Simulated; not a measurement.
## Quasiparticle gap of Zr3N4 (I-43d)

How far does one-shot GW move the PBE gap of Zr3N4 (I-43d)?

Calculated with an electronic-structure code; PBE, then G0W0 on it, plane waves, PAW.

## (1) Set-up

It takes space group I-43d (No. 220, cubic). The conventional cell has a = 6.740 Å, b = 6.740 Å, c = 6.740 Å, α = 90.00°, β = 90.00°, γ = 90.00°. Nearest to Zr lie 8 N at 2.19 to 2.49 Å. Nearest to N lie 6 Zr at 2.19 to 2.49 Å. Farther neighbours and most contacts between anions are not listed.

Structure file:

```xyz
14
Lattice="-3.3700 3.3700 3.3700 3.3700 -3.3700 3.3700 3.3700 3.3700 -3.3700" Properties=species:S:1:pos:R:3 pbc="T T T"
Zr    2.5275    0.0000    1.6850
Zr    1.6850    2.5275    0.0000
Zr    0.8425    0.0000    5.0550
Zr    5.0550    0.8425    0.0000
Zr    0.0000    1.6850    2.5275
Zr    0.0000    5.0550    0.8425
N     0.4246    0.4246    0.4246
N    -1.2604    1.2604    4.6304
N    -0.4246    2.9454    0.4246
N     4.6304   -1.2604    1.2604
N     0.4246   -0.4246    2.9454
N     2.1096    2.1096    2.1096
N     2.9454    0.4246   -0.4246
N     1.2604    4.6304   -1.2604
```

The cell and positions come from the Crystallography Open Database and are kept as given unless a step says otherwise.

## (2) Bands along the symmetry lines

Levels along a band path and on the mesh show where this functional puts the band edges.

This step: DFT, PBE, plane waves, PAW; PAW set soft_1.

input.yaml reads:

```yaml
crystal:
  lattice:
    - [-3.37, 3.37, 3.37]
    - [3.37, -3.37, 3.37]
    - [3.37, 3.37, -3.37]
  atoms:
    - { symbol: Zr, position: [0.25, 0.625, 0.375] }
    - { symbol: Zr, position: [0.375, 0.25, 0.625] }
    - { symbol: Zr, position: [0.75, 0.875, 0.125] }
    - { symbol: Zr, position: [0.125, 0.75, 0.875] }
    - { symbol: Zr, position: [0.625, 0.375, 0.25] }
    - { symbol: Zr, position: [0.875, 0.125, 0.75] }
    - { symbol: "N", position: [0.126, 0.126, 0.126] }
    - { symbol: "N", position: [0.874, 0.5, 0.0] }
    - { symbol: "N", position: [0.5, 0.0, 0.374] }
    - { symbol: "N", position: [0.0, 0.874, 0.5] }
    - { symbol: "N", position: [0.374, 0.5, 0.0] }
    - { symbol: "N", position: [0.626, 0.626, 0.626] }
    - { symbol: "N", position: [0.0, 0.374, 0.5] }
    - { symbol: "N", position: [0.5, 0.0, 0.874] }
kpoints:
  mp_grid: { grid: [6, 6, 6] }
  band_path:
    path:
      - [[0.0, 0.0, 0.0], [0.5, -0.5, 0.5], [0.0, 0.0, 0.5], [0.0, 0.0, 0.0], [0.25, 0.25, 0.25], [0.5, -0.5, 0.5]]
      - [[0.25, 0.25, 0.25], [0.0, 0.0, 0.5]]
    npoints: 10
hamiltonian:
  xc: pbe
  pseudopotentials: { kind: paw, paw: { folder: soft_1 } }
scf:
  occupations: { method: fermi_dirac, width: 0.02 }
  n_extra_bands: 8
output:
  eigenvalues: true
  write_density: true
  write_potential: true
  elf: true
  volumetric_format: npy
```

Command:

```
$ dft run input.yaml --threads 2 --pin off --max-ram 73728MiB --backend cuda --events-out ev --progress --plain --runs-dir out --devices 1 --max-vram 13GiB
```

Numbers of over 12 decimals in the logs are rounded to 6 here.

The program printed:

```text
scf.n_extra_bands = 8 over 56 filled bands (N_el = 112.0): the run solves 64 bands
GPUs: using 1 of 1 available (devices: 1).
Engine: dft, x86_64-unknown-linux-gnu
Pseudopotentials: kind: paw
Pseudopotential: Zr, paw, valence charge 12, recommended cutoff 420 eV (normal), soft_1/Zr.paw
Pseudopotential: N, paw, valence charge 5, recommended cutoff 420 eV (normal), soft_1/N.paw
Functional definition: PBE
  parameter kappa = 0.804
  parameter beta = 0.066725
  exchange = pbe_x(kappa = kappa, mu = beta*pi^2/3)
  correlation = pbe_c(beta = beta)
device memory: the entry about to start is reckoned to put 3.1 GiB on a device that reports 76.2 GiB free (of which the cap on the GPU budget leaves the run 13.0 GiB)
GPU FFT provider: cuFFT
GPU libraries: cuBLAS 13.8.2, cuFFT 12.4.0, cuSOLVER 12.3.4
Crystal: 14 atoms, lattice volume = 153.091 Å³
Basis set: ecut = 420 eV, 3043 PW (Γ)
Bands: 64, of which v1, the nominal top of the filled ones, is band 56 counted from 1 (55 counted from 0)
Symmetry: 24 space group operations
Space group: I-43d (ITA 220), of the structure as read, at distance tolerance 5.3e-5 Å
k-points: 16 of 216 (time reversal used)
Non-local potential: Zr, projectors of the file, l = 0: 3, l = 1: 2, l = 2: 2, l = 3: 1
Non-local potential: N, projectors of the file, l = 0: 2, l = 1: 2, l = 2: 1
PAW form: soft (Blöchl's): semilocal exchange-correlation on the pseudo side does not see the compensation charge
PAW one-centre angular grid: Zr, 590 points (default); XC on 64 Gauss nodes
PAW one-centre angular grid: N, 110 points (default); XC on 64 Gauss nodes
Initial density: superposition of atomic densities (chi_scale 0.1, normalization cell, long waves kept (reshape's long-wave potential 0.00 eV rms))
Initial wavefunctions: pseudopotential atomic-orbital guess
GPU buffer pool allocated for 64000 grid points (all kernels)
GPU transforms: local potential and band sums: pruned to the plane-wave sphere, on 40×40×40
Functional: x = pbe(κ = 0.804, μ = 0.219515), c = pbe(β = 0.066725)
SCF iter   1: F=—  HF=-28197.924380 eV  |F-HF|=—  |Δ(HF+E_count)|=         —  Δρ=7.53e-2  dr2=1.05e1  ethr=3.10e-3  ⟨swp⟩=5.1  Hψ=3701  notcnv=0
preconditioner: auto → Resta (q_TF=auto, 2.590 Å⁻¹)  ε∞=4.4  [insulator: Δε(μ)=1.594 eV  Ē_g=16.208 eV  σ=0.020 eV  W_gap=1.00  n_scr=42 (ndim 8)  ℏωp=30.0 eV  f_vac=0.000  D(μ)=0.00/eV (n_scr^D=0)  ε∞_Penn≈4.4]
SCF iter   2: F=—  HF=-28195.961660 eV  |F-HF|=—  |Δ(HF+E_count)|=    1.96e0  Δρ=3.74e-2  dr2=1.02e0  ethr=3.10e-3  ⟨swp⟩=3.0  Hψ=1862  notcnv=0  defer=49
SCF iter   3: F=—  HF=-28195.887408 eV  |F-HF|=—  |Δ(HF+E_count)|=   7.43e-2  Δρ=1.84e-2  dr2=2.82e-1  ethr=9.12e-4  ⟨swp⟩=2.1  Hψ=1443  notcnv=0  defer=49
SCF iter   4: F=—  HF=-28195.905498 eV  |F-HF|=—  |Δ(HF+E_count)|=   1.81e-2  Δρ=6.70e-3  dr2=3.98e-2  ethr=2.52e-4  ⟨swp⟩=2.0  Hψ=1054  notcnv=0  defer=49
SCF iter   5: F=—  HF=-28195.910331 eV  |F-HF|=—  |Δ(HF+E_count)|=   4.83e-3  Δρ=1.18e-3  dr2=1.25e-3  ethr=3.55e-5  ⟨swp⟩=2.9  Hψ=1554  notcnv=0  defer=49
SCF iter   6: F=—  HF=-28195.910425 eV  |F-HF|=—  |Δ(HF+E_count)|=   9.40e-5  Δρ=1.77e-4  dr2=2.88e-5  ethr=1.12e-6  ⟨swp⟩=2.2  Hψ=1572  notcnv=0  defer=49
SCF iter   7: F=—  HF=-28195.910391 eV  |F-HF|=—  |Δ(HF+E_count)|=   3.43e-5  Δρ=1.97e-5  dr2=3.50e-7  ethr=2.57e-8  ⟨swp⟩=2.7  Hψ=1881  notcnv=0  defer=49
SCF iter   8: F=-28195.910391 eV  HF=-28195.910391 eV  |F-HF|=3.64e-12  |Δ(HF+E_count)|=   7.86e-9  Δρ=2.75e-6  dr2=5.67e-9  ethr=8.93e-11  ⟨swp⟩=10.2  Hψ=2996  notcnv=0
SCF 1 converged in 8 iterations: F = -28195.910391 eV  dr2 = 5.67e-9
  greatest PAW one-centre occupation: 0.997 electrons in one spin orbital (limit 2), on the Zr atom at site 3 (counted from 0), in its partial waves of l = 0
device memory: the entry about to start is reckoned to put 2.5 GiB on a device that reports 70.5 GiB free (of which the cap on the GPU budget leaves the run 13.0 GiB)
NSCF: frozen V_eff on 62 k-points
SCF converged after 8 iterations
Free energy (F): -28195.910391 eV
Harris-Foulkes:  -28195.910391 eV  (|F-HF|=3.64e-12)
Internal energy: -28195.910391 eV  (E = F + TS)
E sigma→0 (E₀):  -28195.910391 eV
Fermi energy:    16.547046 eV
--- Per-component energies (eV) ---
  E_band       = -90.199308
  E_kinetic    = 2944.485451
  E_local      = -3615.781609  (includes V_loc(G=0)·N_el)
  E_nonlocal   = 716.040573
  E_hartree    = 1153.943638
  E_xc         = -1419.399246
  E_vxc        = -1720.499206  (∫ρ·V_xc dr)
  E_paw        = -18802.741216  (= ΣΔE_a)
  E_vpaw       = -722.336590  (= ΣTr[D̂ρ^β])
  E_aug_tail   = 0.006327  (compensation charges beyond the density's cutoff)
  E_ewald      = -9172.464309
  E_smearing   = -0.000000  (= −TS)
  E_closure    = -0.000000  (closes the sum)
  Σ components = -28195.910391   (vs F -28195.910391, Δ=0.00e0)
--- Band table (eV; the first three rows and the last of 16) ---
  k-point 0: bands = [... 52 lower, 14.9531, 16.1982, 16.1982, 16.1982, 16.8877, 16.8877, 17.7007, 17.7007, ... 4 higher]
  k-point 1: bands = [... 52 lower, 14.8875, 15.7262, 15.9592, 16.0670, 17.2634, 17.3267, 17.9483, 18.0165, ... 4 higher]
  k-point 2: bands = [... 52 lower, 14.9306, 14.9899, 15.3429, 15.6889, 17.9703, 18.0730, 18.3552, 18.5715, ... 4 higher]
  k-point 15: bands = [... 52 lower, 15.6430, 15.6430, 15.6430, 15.6430, 19.6000, 19.6000, 19.6000, 19.6000, ... 4 higher]
```

Run time: 9.9 s. Hardware: 1 × NVIDIA H100 80GB HBM3 (shared by 6 runs) with 2 threads of AMD EPYC 7R13 (Zen 3), shared host; peak memory 0.94 GiB.

This step gave:

```
filled bands         : 56
gap                  : 0.6895 eV
valence top at       : Γ
conduction bottom at : Γ
least direct gap     : 0.6895 eV
```

Over mesh and path the gap is 0.689 eV, direct, at k = Γ.

Electronic bands along the path, in eV, zero at the top of the highest nominally filled band:

| point | band 53 | band 54 | band 55 | band 56 | band 57 | band 58 | band 59 | band 60 |
| --- | --- | --- | --- | --- | --- | --- | --- | --- |
| Γ | -1.25 | 0.00 | 0.00 | 0.00 | 0.69 | 0.69 | 1.50 | 1.50 |
| halfway | -1.18 | -1.18 | -0.49 | -0.49 | 1.81 | 2.29 | 2.30 | 2.30 |
| H | -0.56 | -0.56 | -0.56 | -0.56 | 3.40 | 3.40 | 3.40 | 3.40 |
| halfway | -1.04 | -1.04 | -0.77 | -0.77 | 2.51 | 2.51 | 2.82 | 2.82 |
| N | -1.53 | -1.53 | -0.91 | -0.91 | 2.26 | 2.26 | 2.34 | 2.34 |
| halfway | -1.28 | -0.89 | -0.52 | -0.30 | 1.41 | 1.52 | 2.03 | 2.04 |
| Γ | -1.25 | 0.00 | 0.00 | 0.00 | 0.69 | 0.69 | 1.50 | 1.50 |
| halfway | -1.53 | -1.22 | -0.52 | -0.52 | 1.68 | 1.68 | 2.19 | 2.19 |
| P | -1.71 | -1.71 | -1.35 | -1.35 | 2.34 | 2.34 | 2.87 | 2.87 |
| halfway | -1.34 | -1.34 | -0.87 | -0.87 | 2.39 | 2.51 | 2.51 | 2.68 |
| H | -0.56 | -0.56 | -0.56 | -0.56 | 3.40 | 3.40 | 3.40 | 3.40 |
| jump to P | -1.71 | -1.71 | -1.35 | -1.35 | 2.34 | 2.34 | 2.87 | 2.87 |
| halfway | -1.56 | -1.56 | -1.04 | -1.04 | 2.22 | 2.22 | 2.46 | 2.46 |
| N | -1.53 | -1.53 | -0.91 | -0.91 | 2.26 | 2.26 | 2.34 | 2.34 |

ELF in the ac plane of the conventional cell at fractional y = 0.063, with atoms of N within 0.2 Å of it. It is the smooth field of the valence electrons, not physical close to the nuclei.

Ten even steps from '_' (0.08) to '@' (0.78), each cell a mean:
```
@@@@%%++..--@@##::##@@--++@@@@@@++::**
====--..__==@@%%--##@@==::**%%**::__::
..==**++::::%%@@@@@@@@==__..::..______
==%%@@@@**..--**####++::____..::::..__
**@@%%@@##..__......____..--++****==..
==@@@@@@++..__....______..++##%%%%++..
..==**++::__--++==--..__..==##%%%%++..
......____..++####++--..__::==++++--..
==++--..__..**%%%%**==..______......::
**%%##==..__--**##++--..__________..--
**##%%**..____..::::..::----::..__..==
==****==..__::--::__..==**##**--....::
::::--::__==%%%%##::..++%%%%%%++..____
________..**@@@@@@++..==####**==..____
--==--....##@@%%@@**..--====--::____::
@@@@@@++..==%%%%##--__......______--##
@@##@@@@--__::==--::..__..--++--..==@@
**::##@@==__::++####==..==%%@@%%====@@
%%**%%%%--::##@@@@@@##::**@@%%@@**--%%
```
Columns run along a (6.7 Å), rows up along c (6.7 Å), edges of the conventional cell, whose origin can differ from the input's. Atoms in or near the plane, at fractional coordinates: N at (0.06, 0.06), N at (0.44, 0.94).

Valence density in the ac plane of the conventional cell at fractional y = 0.063, with atoms of N within 0.2 Å of it. It is the smooth field of the valence electrons, not physical close to the nuclei.

Ten even steps from '0' (0.1 e/Å³) to '9' (3.9 e/Å³), each cell a mean:
```
2320002687212797201
0110002687201343100
0232001343100000000
1576200010000000000
2798300000000000000
1586200000000001100
0232000000000001100
0000000111000000000
0000000111000000000
1100000000000000000
1110000000000000000
1100001100000000000
0000014531001100000
0000037972001100000
0000037972000000000
1210014531000000000
5741001110000121002
7872000111001575113
6751001353113897312
```
Columns run along a (6.7 Å), rows up along c (6.7 Å), edges of the conventional cell, whose origin can differ from the input's. Atoms in or near the plane, at fractional coordinates: N at (0.06, 0.06), N at (0.44, 0.94).

(Part 1 of 2 ends here.)

[Paths, hosts, dates, memory and timing lines, banners, echoed tables and standing remarks are left out of the program output.]

[Logs are printed without paths, hosts, clocks, repeated set-up lines and the standing remarks that a program may print on its own settings, such as how far it seeks lower states.]

[Runs of the session that timed out or met a known fault of the program may be left out.]

[Cells called generated may have been cut or substituted from an entry of the Crystallography Open Database or the Materials Project.]

[Hosts, paths, dates, database ids (printed as entryN), source tags and the programs' standing remarks are cut or masked in the printed files.]

[Where an RPA ε∞ is given, it is that of the G0W0 mesh and is not shown converged in it. Names of k-points follow the symmetry that the program found, which can be lower than the space group named. Band edges on a path are those of the sampled points; other points can move an edge, and change direct to indirect where valleys lie close.]

[Hybrid gaps are those of their k-mesh and are not shown converged in it.]
